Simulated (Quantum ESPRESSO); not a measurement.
# Fe3Ge: orders under volume

Wanted: the trend of the moments of Fe3Ge with volume.

Method: PBE; plane waves with GBRV 1.5 PBE potentials, no spin-orbit coupling, in Quantum ESPRESSO 7.5.

**1. The structure**

It takes space group P6_3/mmc (No. 194, hexagonal). Conventional cell: a = 5.169 Å, b = 5.169 Å, c = 4.222 Å, α = 90.00°, β = 90.00°, γ = 120.00°. Nearest to Fe lie 8 Fe at 2.50 to 2.67 Å and 4 Ge at 2.58 to 2.61 Å. Ge has 12 Fe at 2.58 to 2.61 Å nearest. Farther neighbours are not listed.

The cell comes from the Crystallography Open Database.

**2. Volume 0.92, ferro ++++++**

All lengths scale alike; the factor is that of the volume. Atoms keep their fractional places. Seeded atoms are those given a starting moment.

Contents of pw.in:

```
&CONTROL
  calculation = 'scf'
  prefix = 'pwscf'
  outdir = './tmp'
  pseudo_dir = './pseudo'
  disk_io = 'nowf'
  tprnfor = .true.
  tstress = .true.
/
&SYSTEM
  ibrav = 0
  celldm(1) = 8
  nat = 8
  ntyp = 2
  ecutwfc = 40
  ecutrho = 280
  nbnd = 85
  occupations = 'smearing'
  smearing = 'fd'
  degauss = 0.00367493
  nspin = 2
  starting_magnetization(1) = 0.175
  starting_magnetization(2) = 0
/
&ELECTRONS
  conv_thr = 1.6d-08
  electron_maxstep = 150
  mixing_beta = 0.3
/
ATOMIC_SPECIES
Fe     55.8450 fe_pbe_v1.5.uspp.F.UPF
Ge     72.6300 ge_pbe_v1.4.uspp.F.UPF
CELL_PARAMETERS alat
   1.1875302684878    0.0000000000000    0.0000000000000
  -0.5937651342427    1.0284313802815    0.0000000000000
   0.0000000000000    0.0000000000000    0.9699657174609
ATOMIC_POSITIONS crystal
Fe      0.8390000000    0.6780000000    0.2500000000
Fe      0.1610000000    0.8390000000    0.7500000000
Fe      0.3220000000    0.1610000000    0.2500000000
Fe      0.1610000000    0.3220000000    0.7500000000
Fe      0.8390000000    0.1610000000    0.2500000000
Fe      0.6780000000    0.8390000000    0.7500000000
Ge      0.3333333333    0.6666666667    0.2500000000
Ge      0.6666666667    0.3333333333    0.7500000000
K_POINTS automatic
6 6 6 0 0 0
```

Command:

```sh
> OMP_NUM_THREADS=1 mpirun -n 4 pw.x -nk 4 -in pw.in > pw.out
```

The program printed:

```text
Program PWSCF v.7.5 starts

     Message from routine setup:
     using ibrav=0 with symmetry is DISCOURAGED, use correct ibrav instead

     K-points division:     npool     =       4
     Subspace diagonalization in iterative solution of the eigenvalue problem:

     bravais-lattice index     =            0
     lattice parameter (alat)  =       8.0000  a.u.
     unit-cell volume          =     606.5217 (a.u.)^3
     number of atoms/cell      =            8
     number of atomic types    =            2
     number of electrons       =       124.00
     number of Kohn-Sham states=           85
     kinetic-energy cutoff     =      40.0000  Ry
     charge density cutoff     =     280.0000  Ry
     scf convergence threshold =      1.6E-08
     mixing beta               =       0.3000
     number of iterations used =            8  plain     mixing
     Exchange-correlation=  SLA  PW   PBX  PBC
                           (   1   4   3   4   0   0   0)

     celldm(1)=   8.000000  celldm(2)=   0.000000  celldm(3)=   0.000000
     celldm(4)=   0.000000  celldm(5)=   0.000000  celldm(6)=   0.000000

     crystal axes: (cart. coord. in units of alat)
               a(1) = (   1.187530   0.000000   0.000000 )
               a(2) = (  -0.593765   1.028431   0.000000 )
               a(3) = (   0.000000   0.000000   0.969966 )

     reciprocal axes: (cart. coord. in units 2 pi/alat)
               b(1) = (  0.842084  0.486177 -0.000000 )
               b(2) = (  0.000000  0.972355  0.000000 )
               b(3) = (  0.000000 -0.000000  1.030964 )

     PseudoPot. # 1 for Fe read from file:
     fe_pbe_v1.5.uspp.F.UPF
     Pseudo is Ultrasoft + core correction, Zval = 16.0

     PseudoPot. # 2 for Ge read from file:
     ge_pbe_v1.4.uspp.F.UPF
     Pseudo is Ultrasoft + core correction, Zval = 14.0

     atomic species   valence    mass     pseudopotential
     Fe               16.00    55.84500     Fe( 1.00)
     Ge               14.00    72.63000     Ge( 1.00)

     Starting magnetic structure
     atomic species   magnetization
     Fe              0.175
     Ge              0.000

     24 Sym. Ops., with inversion, found (12 have fractional translation)

   Cartesian axes

     site n.     atom                  positions (alat units)
         1        Fe     tau(   1) = (   0.5937651   0.6972765   0.2424914  )
         2        Fe     tau(   2) = (  -0.3069766   0.8628539   0.7274743  )
         3        Fe     tau(   3) = (   0.2867886   0.1655775   0.2424914  )
         4        Fe     tau(   4) = (   0.0000000   0.3311549   0.7274743  )
         5        Fe     tau(   5) = (   0.9007417   0.1655775   0.2424914  )
         6        Fe     tau(   6) = (   0.3069766   0.8628539   0.7274743  )
         7        Ge     tau(   7) = (  -0.0000000   0.6856209   0.2424914  )
         8        Ge     tau(   8) = (   0.5937651   0.3428105   0.7274743  )

     number of k points=    28  Fermi-Dirac smearing, width (Ry)=  0.0037
                       cart. coord. in units 2pi/alat
        k(    1) = (   0.0000000   0.0000000   0.0000000), wk =   0.0046296
        k(    2) = (   0.0000000   0.0000000   0.1718274), wk =   0.0092593
        k(    3) = (   0.0000000   0.0000000   0.3436548), wk =   0.0092593
        k(    4) = (   0.0000000   0.0000000  -0.5154821), wk =   0.0046296
        k(    5) = (   0.0000000   0.1620591   0.0000000), wk =   0.0277778
        [... 23 further k-points ...]

     Dense  grid:    48023 G-vectors     FFT dimensions: (  54,  54,  48)

     Smooth grid:    20833 G-vectors     FFT dimensions: (  40,  40,  32)

     Check: negative core charge=   -0.000050
     Generating pointlists ...
     new r_m :   0.2366 (alat units)  1.8928 (a.u.) for type    1
     new r_m :   0.2450 (alat units)  1.9598 (a.u.) for type    2

     Initial potential from superposition of free atoms

     starting charge     117.9982, renormalised to     124.0000
     Starting wfcs are   96 randomized atomic wfcs

     Self-consistent Calculation

     iteration #  1     ecut=    40.00 Ry     beta= 0.30
     Davidson diagonalization with overlap
     ethr =  1.00E-02,  avg # of iterations =  3.1

     total energy              =   -1928.64548516 Ry
     estimated scf accuracy    <       6.78499097 Ry

     total magnetization       =    12.09 Bohr mag/cell
     absolute magnetization    =    12.53 Bohr mag/cell

     iteration #  2     ecut=    40.00 Ry     beta= 0.30
     Davidson diagonalization with overlap
     ethr =  5.47E-03,  avg # of iterations =  2.0

     total energy              =   -1929.30926704 Ry
     estimated scf accuracy    <       0.60868683 Ry

     total magnetization       =    12.59 Bohr mag/cell
     absolute magnetization    =    13.22 Bohr mag/cell

     [... further iterations left out ...]

     iteration # 11     ecut=    40.00 Ry     beta= 0.30
     Davidson diagonalization with overlap
     ethr =  1.81E-10,  avg # of iterations =  2.1

     total energy              =   -1929.41272183 Ry
     estimated scf accuracy    <       0.00000022 Ry

     total magnetization       =    12.30 Bohr mag/cell
     absolute magnetization    =    13.18 Bohr mag/cell

     iteration # 12     ecut=    40.00 Ry     beta= 0.30
     Davidson diagonalization with overlap
     ethr =  1.80E-10,  avg # of iterations =  1.5

     Magnetic moment per site  (integrated on atomic sphere of radius R)
     atom   1 (R=0.237)  charge= 14.4225  magn=  2.0884
     atom   2 (R=0.237)  charge= 14.4225  magn=  2.0884
     atom   3 (R=0.237)  charge= 14.4225  magn=  2.0884
     atom   4 (R=0.237)  charge= 14.4225  magn=  2.0884
     atom   5 (R=0.237)  charge= 14.4225  magn=  2.0884
     atom   6 (R=0.237)  charge= 14.4225  magn=  2.0884
     atom   7 (R=0.245)  charge= 12.1035  magn= -0.1028
     atom   8 (R=0.245)  charge= 12.1035  magn= -0.1028

     End of self-consistent calculation

     [... lines left out ...]
     the Fermi energy is    19.3930 ev

!    total energy              =   -1929.41272209 Ry
     estimated scf accuracy    <          7.5E-09 Ry
     smearing contrib. (-TS)   =      -0.00278530 Ry
     internal energy E=F+TS    =   -1929.40993679 Ry

     The total energy is F=E-TS. E is the sum of the following terms:
     one-electron contribution =    -847.16016051 Ry
     hartree contribution      =     521.23247114 Ry
     xc contribution           =    -292.82776038 Ry
     ewald contribution        =   -1310.65448703 Ry

     total magnetization       =    12.30 Bohr mag/cell
     absolute magnetization    =    13.18 Bohr mag/cell

     convergence has been achieved in  12 iterations

     Forces acting on atoms (cartesian axes, Ry/au):

     atom    1 type  1   force =    -0.00000000   -0.01411641   -0.00000000
     atom    2 type  1   force =     0.01222517   -0.00705820   -0.00000000
     atom    3 type  1   force =     0.01222517    0.00705820   -0.00000000
     atom    4 type  1   force =     0.00000000    0.01411641    0.00000000
     atom    5 type  1   force =    -0.01222517    0.00705820    0.00000000
     atom    6 type  1   force =    -0.01222517   -0.00705820    0.00000000
     atom    7 type  2   force =    -0.00000000   -0.00000000    0.00000000
     atom    8 type  2   force =     0.00000000    0.00000000    0.00000000

     Total force =     0.034578     Total SCF correction =     0.000167

     Computing stress (Cartesian axis) and pressure

          total   stress  (Ry/bohr**3)                   (kbar)     P=      143.50
   0.00097096  -0.00000000  -0.00000000          142.83       -0.00       -0.00
  -0.00000000   0.00097096   0.00000000           -0.00      142.83        0.00
  -0.00000000   0.00000000   0.00098449           -0.00        0.00      144.82

=------------------------------------------------------------------------------=
   JOB DONE.
=------------------------------------------------------------------------------=
```

The job ended after 87 s (4 MPI ranks of Arm Neoverse V1, shared host; peak memory 0.7 GiB).

Spin moment in the atom's sphere by atom:

```csv
atom,spin moment in the atom's sphere (μB)
Fe1,2.09
Fe2,2.09
Fe3,2.09
Fe4,2.09
Fe5,2.09
Fe6,2.09
Ge7,-0.10
Ge8,-0.10
```

Numbers from this step:

```yaml
smearing_term_ts: 0.03790 eV
pressure: 14.35 GPa
magnetization: 12.30 μB
absolute_magnetization: 13.18 μB
final_state: ferromagnetic
```

**3. Volume 0.92, antiferro +++---**

Contents of pw.in:

```
&CONTROL
  calculation = 'scf'
  prefix = 'pwscf'
  outdir = './tmp'
  pseudo_dir = './pseudo'
  disk_io = 'nowf'
  tprnfor = .true.
  tstress = .true.
/
&SYSTEM
  ibrav = 0
  celldm(1) = 8
  nat = 8
  ntyp = 3
  ecutwfc = 40
  ecutrho = 280
  nbnd = 77
  occupations = 'smearing'
  smearing = 'fd'
  degauss = 0.00367493
  nspin = 2
  starting_magnetization(1) = 0.175
  starting_magnetization(2) = -0.175
  starting_magnetization(3) = 0
/
&ELECTRONS
  conv_thr = 1.6d-08
  electron_maxstep = 150
  mixing_beta = 0.3
/
ATOMIC_SPECIES
Fe1    55.8450 fe_pbe_v1.5.uspp.F.UPF
Fe2    55.8450 fe_pbe_v1.5.uspp.F.UPF
Ge     72.6300 ge_pbe_v1.4.uspp.F.UPF
CELL_PARAMETERS alat
   1.1875302684878    0.0000000000000    0.0000000000000
  -0.5937651342427    1.0284313802815    0.0000000000000
   0.0000000000000    0.0000000000000    0.9699657174609
ATOMIC_POSITIONS crystal
Fe1     0.8390000000    0.6780000000    0.2500000000
Fe1     0.1610000000    0.8390000000    0.7500000000
Fe1     0.3220000000    0.1610000000    0.2500000000
Fe2     0.1610000000    0.3220000000    0.7500000000
Fe2     0.8390000000    0.1610000000    0.2500000000
Fe2     0.6780000000    0.8390000000    0.7500000000
Ge      0.3333333333    0.6666666667    0.2500000000
Ge      0.6666666667    0.3333333333    0.7500000000
K_POINTS automatic
6 6 6 0 0 0
```

The program printed:

```text
     [... lines left out ...]
Program PWSCF v.7.5 starts
     [... lines left out ...]
     number of atoms/cell      =            8
     [... lines left out ...]
     number of electrons       =       124.00
     number of Kohn-Sham states=           77
     kinetic-energy cutoff     =      40.0000  Ry
     charge density cutoff     =     280.0000  Ry
     scf convergence threshold =      1.6E-08
     [... lines left out ...]
      4 Sym. Ops. (no inversion) found ( 2 have fractional translation)
     [... lines left out ...]
     number of k points=    52  Fermi-Dirac smearing, width (Ry)=  0.0037
     [... lines left out ...]
     iteration # 25     ecut=    40.00 Ry     beta= 0.30
     [... lines left out ...]
     Magnetic moment per site  (integrated on atomic sphere of radius R)
     atom   1 (R=0.237)  charge= 14.4135  magn=  1.7807
     atom   2 (R=0.237)  charge= 14.4306  magn=  1.6529
     atom   3 (R=0.237)  charge= 14.4135  magn=  1.7807
     atom   4 (R=0.237)  charge= 14.4135  magn= -1.7807
     atom   5 (R=0.237)  charge= 14.4306  magn= -1.6529
     atom   6 (R=0.237)  charge= 14.4135  magn= -1.7807
     atom   7 (R=0.245)  charge= 12.1024  magn=  0.0016
     atom   8 (R=0.245)  charge= 12.1024  magn= -0.0016
     [... lines left out ...]
     the Fermi energy is    19.2229 ev
!    total energy              =   -1929.35131026 Ry
     estimated scf accuracy    <          3.8E-09 Ry
     smearing contrib. (-TS)   =      -0.00535490 Ry
     [... lines left out ...]
     total magnetization       =    -0.00 Bohr mag/cell
     absolute magnetization    =    10.94 Bohr mag/cell
     convergence has been achieved in  25 iterations
     [... lines left out ...]
     Total force =     0.063042     Total SCF correction =     0.000062
     [... lines left out ...]
          total   stress  (Ry/bohr**3)                   (kbar)     P=      106.45
     [... lines left out ...]
```

Wall time 4.3 min (4 MPI ranks); peak memory 0.81 GiB; 17 min of CPU time.

Spin moment in the atom's sphere by atom:

```csv
atom,spin moment in the atom's sphere (μB)
Fe1,1.78
Fe2,1.65
Fe3,1.78
Fe4,-1.78
Fe5,-1.65
Fe6,-1.78
Ge7,0.00
Ge8,0.00
```

Numbers from this step:

| Item | Value |
| --- | --- |
| smearing term TS | 0.07286 eV |
| pressure | 10.64 GPa |
| magnetization | 0 μB |
| absolute magnetization | 10.94 μB |
| final state | antiferromagnetic |

**4. Volume 0.92, no spin polarisation**

Contents of pw.in:

```
&CONTROL
  calculation = 'scf'
  prefix = 'pwscf'
  outdir = './tmp'
  pseudo_dir = './pseudo'
  disk_io = 'nowf'
  tprnfor = .true.
  tstress = .true.
/
&SYSTEM
  ibrav = 0
  celldm(1) = 8
  nat = 8
  ntyp = 2
  ecutwfc = 40
  ecutrho = 280
  nbnd = 77
  occupations = 'smearing'
  smearing = 'fd'
  degauss = 0.00367493
/
&ELECTRONS
  conv_thr = 1.6d-08
  electron_maxstep = 150
  mixing_beta = 0.3
/
ATOMIC_SPECIES
Fe     55.8450 fe_pbe_v1.5.uspp.F.UPF
Ge     72.6300 ge_pbe_v1.4.uspp.F.UPF
CELL_PARAMETERS alat
   1.1875302684878    0.0000000000000    0.0000000000000
  -0.5937651342427    1.0284313802815    0.0000000000000
   0.0000000000000    0.0000000000000    0.9699657174609
ATOMIC_POSITIONS crystal
Fe      0.8390000000    0.6780000000    0.2500000000
Fe      0.1610000000    0.8390000000    0.7500000000
Fe      0.3220000000    0.1610000000    0.2500000000
Fe      0.1610000000    0.3220000000    0.7500000000
Fe      0.8390000000    0.1610000000    0.2500000000
Fe      0.6780000000    0.8390000000    0.7500000000
Ge      0.3333333333    0.6666666667    0.2500000000
Ge      0.6666666667    0.3333333333    0.7500000000
K_POINTS automatic
6 6 6 0 0 0
```

The program printed:

```text
     [... lines left out ...]
Program PWSCF v.7.5 starts
     [... lines left out ...]
     number of atoms/cell      =            8
     [... lines left out ...]
     number of electrons       =       124.00
     number of Kohn-Sham states=           77
     kinetic-energy cutoff     =      40.0000  Ry
     charge density cutoff     =     280.0000  Ry
     scf convergence threshold =      1.6E-08
     [... lines left out ...]
     24 Sym. Ops., with inversion, found (12 have fractional translation)
     [... lines left out ...]
     number of k points=    28  Fermi-Dirac smearing, width (Ry)=  0.0037
     [... lines left out ...]
     iteration # 11     ecut=    40.00 Ry     beta= 0.30
     [... lines left out ...]
     the Fermi energy is    18.9680 ev
!    total energy              =   -1929.28548604 Ry
     estimated scf accuracy    <          3.3E-09 Ry
     smearing contrib. (-TS)   =      -0.01432951 Ry
     [... lines left out ...]
     convergence has been achieved in  11 iterations
     [... lines left out ...]
     Total force =     0.063302     Total SCF correction =     0.000484
     [... lines left out ...]
          total   stress  (Ry/bohr**3)                   (kbar)     P=       -4.37
     [... lines left out ...]
```

The job ended after 38 s (4 MPI ranks; peak memory 0.51 GiB).

Read from the output:

```
smearing term TS : 0.1950 eV
pressure         : -0.4366 GPa
final state      : non-magnetic (no spin polarisation)
```

[end of part 1 of 2]

[Logs and program files are shortened in this print: banners, set-up blocks, solver, clock and traceback lines can be left out without a mark of their own.]

[Logs are printed without paths, hosts, clocks, repeated set-up lines and the standing remarks that a program may print on its own settings, such as how far it seeks lower states.]

[Hosts, paths, dates, database ids (printed as entryN), source tags and the programs' standing remarks are cut or masked in the printed files.]

[Where a cell is said to come from a database of computed structures, the database is the Materials Project.]
